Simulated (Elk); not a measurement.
# Electronic structure of magnetic ZnFe3C

Aim: the bands and densities of states of ZnFe3C in the lowest state of several starts.

Method: PBE; all-electron APW+lo, Dirac cores, scalar-relativistic bands, in Elk 11.2.3 (patched build).

### Step 1. Set-up

The structure is cubic, space group Pm-3m (No. 221). The conventional cell has a = 3.773 Å, b = 3.773 Å, c = 3.773 Å, α = 90.00°, β = 90.00°, γ = 90.00°. Nearest to Zn lie 12 Fe at 2.67 Å. Nearest to Fe lie 2 C at 1.89 Å and 4 Zn at 2.67 Å and 8 Fe at 2.67 Å. C has 6 Fe at 1.89 Å nearest. Farther neighbours are not listed.

The cell comes from a database of computed structures and need not be the stable phase.

### Step 2. The magnetic state

Bands and densities of states are read from a converged potential, so the magnetic state comes first.

This is the lowest of the starts that converged (ferro +++).

The last three numbers of an atom's line are a seed field in its sphere. It points against the wanted moment and shrinks by the factor reducebf each loop.

File elk.in:

```
tasks
  0

xctype
  20

rgkmax
  7.0

nempty
  14

swidth
  0.005

reducebf
  0.5

epsengy
  1e-05

maxscl
  100

lmaxi
  2

spinpol
  .true.

sppath
  './'

avec
  7.12972879834 0.00000000000 0.00000000000
  0.00000000000 7.12972879834 0.00000000000
  0.00000000000 0.00000000000 7.12972879834

atoms
  3
  'Zn.in'
  1
  0.0000000000 0.0000000000 0.0000000000   0.000000 0.000000 0.000000
  'Fe.in'
  3
  0.5000000000 0.0000000000 0.5000000000   0.000000 0.000000 -0.140000
  0.0000000000 0.5000000000 0.5000000000   0.000000 0.000000 -0.140000
  0.5000000000 0.5000000000 0.0000000000   0.000000 0.000000 -0.140000
  'C.in'
  1
  0.5000000000 0.5000000000 0.5000000000   0.000000 0.000000 0.000000

ngridk
  6 6 6
```

On the command line:

```bash
> OMP_NUM_THREADS=2 elk
```

Numbers of over 12 decimals in the logs are rounded to 6 here.

The log of the run:

```text
Warning(linengy): could not find 1 linearisation energies in s.c. loop 1
Warning(linengy): could not find 1 linearisation energies in s.c. loop 2
Warning(linengy): could not find 1 linearisation energies in s.c. loop 3
Warning(linengy): could not find 1 linearisation energies in s.c. loop 4
Warning(linengy): could not find 1 linearisation energies in s.c. loop 5
Warning(linengy): could not find 1 linearisation energies in s.c. loop 6
Warning(linengy): could not find 1 linearisation energies in s.c. loop 7
Warning(linengy): could not find 1 linearisation energies in s.c. loop 8
Warning(linengy): could not find 1 linearisation energies in s.c. loop 9
Warning(linengy): could not find 1 linearisation energies in s.c. loop 10
Warning(linengy): could not find 1 linearisation energies in s.c. loop 11
Warning(linengy): could not find 1 linearisation energies in s.c. loop 12
Warning(linengy): could not find 1 linearisation energies in s.c. loop 13
Warning(linengy): could not find 1 linearisation energies in s.c. loop 14
Warning(linengy): could not find 1 linearisation energies in s.c. loop 15
Warning(linengy): could not find 1 linearisation energies in s.c. loop 16
Warning(linengy): could not find 1 linearisation energies in s.c. loop 17
Warning(linengy): could not find 1 linearisation energies in s.c. loop 18
Warning(linengy): could not find 1 linearisation energies in s.c. loop 19
Warning(linengy): could not find 1 linearisation energies in s.c. loop 20
Warning(linengy): could not find 1 linearisation energies in s.c. loop 21

--- INFO.OUT ---
┌─────────────────────────┐
│ Elk code version 11.2.3 │
└─────────────────────────┘

All units are atomic (Hartree, Bohr, etc.)

┌─────────────────────────────────────────────────┐
│ Ground-state run starting from atomic densities │
└─────────────────────────────────────────────────┘

Lattice vectors :
   7.129728798       0.000000000       0.000000000
   0.000000000       7.129728798       0.000000000
   0.000000000       0.000000000       7.129728798

Species : 1 (Zn)
 parameters loaded from : Zn.in
 name : zinc
 nuclear charge    :   -30.00000000
 electronic charge :    30.00000000
 atomic mass :    119233.3130
 muffin-tin radius :    2.400000000
 number of radial points in muffin-tin :    993
 inner part over the whole radius :   0.9843840322E-02
 number on inner part of muffin-tin    :    701
 approximate nuclear radius :   0.7484757725E-04
 number of mesh points to nuclear radius :    337
 atomic positions (lattice), magnetic fields (Cartesian) :
  1 :   0.00000000  0.00000000  0.00000000    0.00000000  0.00000000  0.00000000

Species : 2 (Fe)
 parameters loaded from : Fe.in
 name : iron
 nuclear charge    :   -26.00000000
 electronic charge :    26.00000000
 atomic mass :    101799.2075
 muffin-tin radius :    2.008493942
 number of radial points in muffin-tin :    993
 inner part over the whole radius :   0.9954586961E-02
 number on inner part of muffin-tin    :    697
 approximate nuclear radius :   0.7160107270E-04
 number of mesh points to nuclear radius :    335
 atomic positions (lattice), magnetic fields (Cartesian) :
  1 :   0.50000000  0.00000000  0.50000000    0.00000000  0.00000000 -0.14000000
  2 :   0.00000000  0.50000000  0.50000000    0.00000000  0.00000000 -0.14000000
  3 :   0.50000000  0.50000000  0.00000000    0.00000000  0.00000000 -0.14000000

Species : 3 (C)
 parameters loaded from : C.in
 name : carbon
 nuclear charge    :   -6.000000000
 electronic charge :    6.000000000
 atomic mass :    21894.16674
 muffin-tin radius :    1.506370457
 number of radial points in muffin-tin :    593
 inner part over the whole radius :   0.9989515899E-02
 number on inner part of muffin-tin    :    404
 approximate nuclear radius :   0.4747601631E-04
 number of mesh points to nuclear radius :    168
 atomic positions (lattice), magnetic fields (Cartesian) :
  1 :   0.50000000  0.50000000  0.50000000    0.00000000  0.00000000  0.00000000

Total number of atoms per unit cell :    5
Total muffin-tin volume :    174.0411579
 ratio of muffin-tin to unit cell volume :   0.4802119164

Spin treatment :
 spin-polarised
 global magnetic field (Cartesian) :    0.000000000       0.000000000       0.000000000
 collinear magnetisation in z-direction

Number of Bravais lattice symmetries :   48
Number of crystal symmetries         :   48
Crystal has inversion symmetry
Real symmetric eigensolver will be used

k-point grid :      6     6     6
k-point offset :    0.000000000       0.000000000       0.000000000
k-point set is reduced with full crystal symmetry group
Total number of k-points :       20

Muffin-tin radius times maximum |G+k| :    7.000000000
 using average radius
Maximum |G+k| for APW functions       :    3.524015360
Maximum (1/2)|G+k|²                   :    6.209342128
Maximum |G| for potential and density :    12.00000000
Constant for pseudocharge density :    7
 order of it for each species :   14  14  14
 order of it for pair densities of each species (exact exchange by exxq0 0: 14) :   14  10   4
Radial integration step length :    1

G-vector grid sizes :     28    28    28
Number of G-vectors :    10635

Maximum angular momentum used for
 APW functions            :    8
 outer part of muffin-tin :    6
 inner part of muffin-tin :    2

Number of empty states         :     70
Total number of valence states :    212
Total number of core states    :     44

Third-order local-orbitals added for an l without core states : T
Total number of local-orbitals :     99

Exchange-correlation functional :     20     0     0
 Perdew-Burke-Ernzerhof, Phys. Rev. Lett. 77, 3865 (1996)
 gradient requirement :    1
 generalised gradient approximation (GGA)

Smearing type :    3
 Fermi-Dirac
Smearing width :   0.5000000000E-02
Effective electronic temperature (K) :    1578.875124

Mixing type :    3
 Broyden mixing, J. Phys. A: Math. Gen. 17, L317 (1984)

Kohn-Sham potential initialised from atomic data

┌──────────────────────────────┐
│ Self-consistent loop started │
└──────────────────────────────┘

┌─────────────────┐
│ Loop number : 1 │
└─────────────────┘

Energies :
 Fermi                       :     0.243061
 sum of occupied eigenvalues :     -3259.1399417679
 electron kinetic            :      5727.6675847058
 core electron kinetic       :      5096.9898913885
 Coulomb                     :     -11136.786459414
 Coulomb potential           :     -8675.6838951718
 nuclear-nuclear             :     -973.18913862154
 electron-nuclear            :     -11683.701736928
 Hartree                     :      1520.1044161351
 Madelung                    :     -6798.9445118281
 xc potential                :     -310.75181478318
 xc effective B-field        :    -0.346939
 external B-field            :      0.000000
 exchange                    :     -239.12656759170
 correlation                 :     -5.300635
 electron entropic           :    -0.11118074028921E-01
 total energy                :     -5653.5571953119
 (external B-field energy excluded from total)

Density of states at Fermi energy :    138.0223693
 (states/Hartree/unit cell)

Estimated indirect band gap :   0.8737443500E-03
 from k-point 6 to k-point 12
Estimated direct band gap   :   0.1844860008E-02
 at k-point 17

Charges :
 core                        :    44.00000000
 valence                     :    70.00000000
 interstitial                :    7.854111258
 muffin-tins (core leakage)
  species : 1 (Zn)
   atom 1                    :    28.44903386     (  0.8873514072E-04)
  species : 2 (Fe)
   atom 1                    :    24.11073854     ( -0.2155230128E-06)
   atom 2                    :    24.11073854     ( -0.2155230128E-06)
   atom 3                    :    24.11073854     ( -0.2155230128E-06)
  species : 3 (C)
   atom 1                    :    5.364639272     (  0.4716464870E-04)
 total in muffin-tins        :    106.1458887
 total calculated charge     :    113.9995499
 total charge                :    114.0000000
 error                       :   0.4500956076E-03

Moments :
 interstitial                :   0.4875338024E-01
 muffin-tins
  species : 1 (Zn)
   atom 1                    :   0.1043765431E-01
  species : 2 (Fe)
   atom 1                    :    2.328420676
   atom 2                    :    2.328420676
   atom 3                    :    2.328420676
  species : 3 (C)
   atom 1                    :  -0.9566784154E-02
 total in muffin-tins        :    6.986132899
 total moment                :    7.034886279

[... earlier loops left out ...]

┌──────────────────┐
│ Loop number : 21 │
└──────────────────┘

Energies :
 Fermi                       :     0.349268
 sum of occupied eigenvalues :     -3250.3282861038
 electron kinetic            :      5737.2250157798
 core electron kinetic       :      5096.8142487584
 Coulomb                     :     -11144.893716828
 Coulomb potential           :     -8669.5234831847
 nuclear-nuclear             :     -973.18913862154
 electron-nuclear            :     -11706.019344174
 Hartree                     :      1534.3147659679
 Madelung                    :     -6810.1319752355
 xc potential                :     -317.88235367624
 xc effective B-field        :    -0.147463
 external B-field            :      0.000000
 exchange                    :     -239.59842993818
 correlation                 :     -5.328538
 electron entropic           :    -0.93874755438281E-02
 total energy                :     -5652.6050564996
 (external B-field energy excluded from total)

Density of states at Fermi energy :    108.6859016
 (states/Hartree/unit cell)

Estimated indirect band gap :   0.8794667408E-03
 from k-point 2 to k-point 3
Estimated direct band gap   :   0.1623213501E-02
 at k-point 2

Charges :
 core                        :    44.00000000
 valence                     :    70.00000000
 interstitial                :    7.818316229
 muffin-tins (core leakage)
  species : 1 (Zn)
   atom 1                    :    29.04826926     (  0.8145230272E-04)
  species : 2 (Fe)
   atom 1                    :    24.19430759     ( -0.2155259988E-06)
   atom 2                    :    24.19430759     ( -0.2155259988E-06)
   atom 3                    :    24.19430759     ( -0.2155259988E-06)
  species : 3 (C)
   atom 1                    :    4.550491748     (  0.4789058843E-04)
 total in muffin-tins        :    106.1816838
 total calculated charge     :    113.9995853
 total charge                :    114.0000000
 error                       :   0.4147002072E-03

Moments :
 interstitial                :  -0.4624686326E-01
 muffin-tins
  species : 1 (Zn)
   atom 1                    :  -0.7306840761E-01
  species : 2 (Fe)
   atom 1                    :    1.461794919
   atom 2                    :    1.461794919
   atom 3                    :    1.461794919
  species : 3 (C)
   atom 1                    :  -0.1079807290
 total in muffin-tins        :    4.204335621
 total moment                :    4.158088758

┌──────────────────────────────┐
│ Self-consistent loop stopped │
└──────────────────────────────┘

Wrote STATE.OUT
```

It took 4.5 min on 2 threads of Arm Neoverse V1, shared host; peak memory 0.24 GiB.

Spin moment in the muffin-tin sphere by atom:

```
atom  spin moment in the muffin-tin sphere (μB)
 Zn1                                      -0.07
 Fe2                                       1.46
 Fe3                                       1.46
 Fe4                                       1.46
  C5                                      -0.11
```

This step gave:

* density of states at the Fermi level: 3.994 states/eV/cell
* moment between the spheres: -0.04625 μB
* magnetization: 4.158 μB
* final state: ferromagnetic

### Step 3. Bands and density of states

The potential is kept. Point names follow a standard table for this cell's lattice and can differ from other conventions. The density of states is interpolated from the levels on the mesh (so its value at the Fermi level can differ from the smeared one of the ground-state run), and the bands are solved anew along a path of special points.

File elk.in:

```
tasks
  10
  20
  15
  33
  73

xctype
  20

rgkmax
  7.0

nempty
  14

swidth
  0.005

reducebf
  0.5

epsengy
  1e-05

maxscl
  100

lmaxi
  2

spinpol
  .true.

sppath
  './'

avec
  7.12972879834 0.00000000000 0.00000000000
  0.00000000000 7.12972879834 0.00000000000
  0.00000000000 0.00000000000 7.12972879834

atoms
  3
  'Zn.in'
  1
  0.0000000000 0.0000000000 0.0000000000   0.000000 0.000000 0.000000
  'Fe.in'
  3
  0.5000000000 0.0000000000 0.5000000000   0.000000 0.000000 -0.000140
  0.0000000000 0.5000000000 0.5000000000   0.000000 0.000000 -0.000140
  0.5000000000 0.5000000000 0.0000000000   0.000000 0.000000 -0.000140
  'C.in'
  1
  0.5000000000 0.5000000000 0.5000000000   0.000000 0.000000 0.000000

ngridk
  6 6 6

wplot
  300 60 1
  -0.35000 0.25000

plot1d
  7 84
  0.00000000 0.00000000 0.00000000
  0.00000000 0.50000000 0.00000000
  0.50000000 0.50000000 0.00000000
  0.00000000 0.00000000 0.00000000
  0.50000000 0.50000000 0.50000000
  0.00000000 0.50000000 0.00000000
  0.50000000 0.50000000 0.50000000

plot3d
  0 0 0
  1 0 0
  0 1 0
  0 0 1
  19 19 19
```

On the command line:

```bash
> OMP_NUM_THREADS=2 elk
```

The log of the run:

```text
┌─────────────────────────────────┐
│ Elk code version 11.2.3 started │
└─────────────────────────────────┘

Info(readinput): the functional depends on the density's gradient
 muffin-tin radial points multiplied by    2.00000
 (not where nrmtscf is given)

┌───────────────────┐
│ Current task : 10 │
└───────────────────┘
Info(checkmt): changed muffin-tin radius of species 2 (Fe) from   2.4000 to   2.0085
Info(checkmt): changed muffin-tin radius of species 3 (C) from   1.8000 to   1.5064

Info(writedos):
 Total density of states written to TDOS.OUT

 Partial density of states written to PDOS_Sss_Aaaaa.OUT
 for all species and atoms

 Spin-quantisation axis :    0.000000000       0.000000000       1.000000000

 Eigenvalues of a random matrix symmetrised with the site
 symmetries in the Yₗₘ basis written to ELMIREP.OUT for all
 species and atoms. Degenerate eigenvalues correspond to
 irreducible representations of each site symmetry group

 Interstitial density of states written to IDOS.OUT

 Fermi energy is at zero in plots

 DOS units are states/Hartree/unit cell

┌───────────────────┐
│ Current task : 20 │
└───────────────────┘

Info(bandstr):
 Band structure plot written to BAND.OUT

 Fermi energy is at zero in plot

 Vertex location lines written to BANDLINES.OUT

┌───────────────────┐
│ Current task : 15 │
└───────────────────┘

Warning(linengy): could not find 1 linearisation energies in s.c. loop 1

Info(writelsj):
 muffin-tin L, S and J expectation values written to LSJ.OUT

┌───────────────────┐
│ Current task : 33 │
└───────────────────┘

Info(rhoplot): 3D density plot written to RHO3D.OUT

┌───────────────────┐
│ Current task : 73 │
└───────────────────┘

Info(vecplot):
 3D magnetisation density written to MAG3D.OUT

┌──────────────────┐
│ Elk code stopped │
└──────────────────┘
```

The job ended after 2.2 min (2 threads; peak memory 0.35 GiB).

The electronic bands at the labelled points (eV, zero at the Fermi level; # counts the bands kept):

| point | up #20 | up #21 | up #22 | up #23 | down #15 | down #16 | down #17 | down #18 |
| --- | --- | --- | --- | --- | --- | --- | --- | --- |
| Γ | -0.23 | -0.22 | -0.22 | -0.22 | 0.05 | 0.05 | 0.45 | 0.45 |
| 0.45 of the way | -0.47 | -0.22 | 0.17 | 0.17 | -0.15 | 0.04 | 0.30 | 0.30 |
| X | -0.90 | -0.24 | 0.79 | 0.79 | -0.55 | -0.04 | 0.19 | 0.19 |
| 0.55 of the way | -0.91 | -0.82 | 0.60 | 1.57 | -0.76 | -0.62 | -0.10 | 0.36 |
| M | -0.97 | -0.42 | 0.41 | 0.41 | -0.87 | -0.87 | -0.08 | 0.03 |
| halfway | -0.76 | -0.58 | 0.39 | 0.92 | -0.46 | -0.27 | -0.08 | 0.58 |
| Γ | -0.23 | -0.22 | -0.22 | -0.22 | 0.05 | 0.05 | 0.45 | 0.45 |
| halfway | -1.31 | -0.31 | 0.79 | 0.79 | -0.35 | -0.35 | -0.26 | 0.06 |
| R | -1.24 | -0.36 | -0.36 | -0.36 | -0.90 | -0.85 | -0.85 | -0.85 |
| halfway | -1.14 | -0.48 | 0.27 | 2.04 | -0.58 | -0.55 | -0.43 | -0.12 |
| X | -0.90 | -0.24 | 0.79 | 0.79 | -0.55 | -0.04 | 0.19 | 0.19 |
| 0.47 of the way | -1.16 | -0.49 | 0.30 | 1.97 | -0.58 | -0.51 | -0.43 | -0.04 |
| R | -1.24 | -0.36 | -0.36 | -0.36 | -0.90 | -0.85 | -0.85 | -0.85 |

The density of states has structure finer than the step of the table below, so its rows give means over 0.5 eV, whole bins alone (the curve runs from -9.52 to 6.75 eV). Peaks (eV: height): up -6.86: 15.2, -3.10: 7.77, -2.29: 4.39, -1.25: 7.29; down -6.86: 16.2, -0.16: 4.64, 0.71: 5.73, 1.69: 5.25; Zn1 d up -6.86: 13.6; Zn1 d down -6.86: 14.6; Fe2 d up -3.10: 1.63, -2.29: 1.17, -1.25: 2.15, -0.49: 1.13.

The density of states by energy, zero at the Fermi level; means over each step; 7 of 8 lines; values in states/eV/cell:

```
energy (eV)      up    down  Zn1 d up  Zn1 d down  Fe2 d up  Fe2 d down  C5 p up
       -8.5       0       0         0           0         0           0        0
       -8.0  4.0e-4  1.1e-4    1.1e-4      1.6e-5    1.6e-5           0   4.5e-5
       -7.5    1.34   0.855     0.457       0.329    0.0469      0.0181    0.125
       -7.0    7.93    8.22      6.42        6.71    0.0957      0.0681    0.133
       -6.5    3.19    2.98      2.14        2.03    0.0817      0.0478    0.163
       -6.0   0.855   0.924     0.192       0.206    0.0719      0.0609    0.140
       -5.5    1.09   0.677    0.0763      0.0718     0.116      0.0505    0.168
       -5.0    2.19    1.36    0.0791      0.0558     0.264       0.113    0.282
       -4.5    1.09    1.95    0.0449      0.0568     0.140       0.187    0.193
       -4.0   0.518   0.882    0.0181      0.0286    0.0780      0.0770   0.0613
       -3.5    1.64   0.308    0.0279     0.00706     0.312      0.0281   0.0344
       -3.0    4.59   0.850    0.0756      0.0128     0.987       0.122   0.0820
       -2.5    2.84    1.60    0.0661      0.0229     0.714       0.259   0.0147
       -2.0    3.06    3.71    0.0545      0.0587     0.839       0.730   0.0236
       -1.5    5.76    1.90    0.0813      0.0462      1.64       0.434   0.0451
       -1.0    3.62    2.12    0.0430      0.0326      1.05       0.565   0.0127
       -0.5    2.24    3.79   0.00951      0.0576     0.690        1.01  0.00356
        0.0   0.366    3.02    2.8e-4      0.0336     0.101       0.851   0.0101
        0.5    2.14    4.08   0.00465      0.0473     0.523        1.21    0.118
        1.0    1.15    2.72   0.00683      0.0145     0.239       0.834    0.109
        1.5   0.400    1.96   0.00275     0.00193    0.0798       0.541   0.0442
        2.0   0.503    1.39   0.00483     0.00457    0.0892       0.351   0.0785
        2.5   0.734   0.728   0.00881     0.00409     0.119       0.170   0.0757
        3.0   0.756   0.605   0.00744     0.00494    0.0994       0.121   0.0736
        3.5   0.585    1.15   0.00903      0.0114    0.0743       0.192   0.0546
        4.0   0.592   0.563    0.0102     0.00818    0.0701      0.0892   0.0490
        4.5    1.20   0.698    0.0113      0.0120     0.147      0.0998    0.118
        5.0    1.39    1.35    0.0136      0.0120     0.150       0.174    0.175
        5.5   0.792    1.45   0.00791      0.0163    0.0752       0.199   0.0886
        6.0   0.543   0.745   0.00618     0.00893    0.0482      0.0953   0.0346
```

### Step 4. Summary of results

```yaml
state: ferromagnetic
largest_moment: 1.46 μB
```

Right at the Fermi level (the table gives means over its steps) the density of states is 0.24 states/eV a cell for spin up and 2.8 for spin down. Within the window shown, the centres of the Fe2 d states of the two spins lie 1.4 eV apart, a rough measure of the splitting of the spins. The state is the lowest of the starts that converged. These are Kohn–Sham levels without spin–orbit coupling. A linearisation energy was not found in some loops, which can move the energies.

[Logs and program files are shortened in this print: banners, set-up blocks, solver, clock and traceback lines can be left out without a mark of their own.]

[Logs are printed without paths, hosts, clocks, repeated set-up lines and the standing remarks that a program may print on its own settings, such as how far it seeks lower states.]

[Hosts, paths, dates, database ids (printed as entryN), source tags and the programs' standing remarks are cut or masked in the printed files.]

[Where a cell is said to come from a database of computed structures, the database is the Materials Project.]
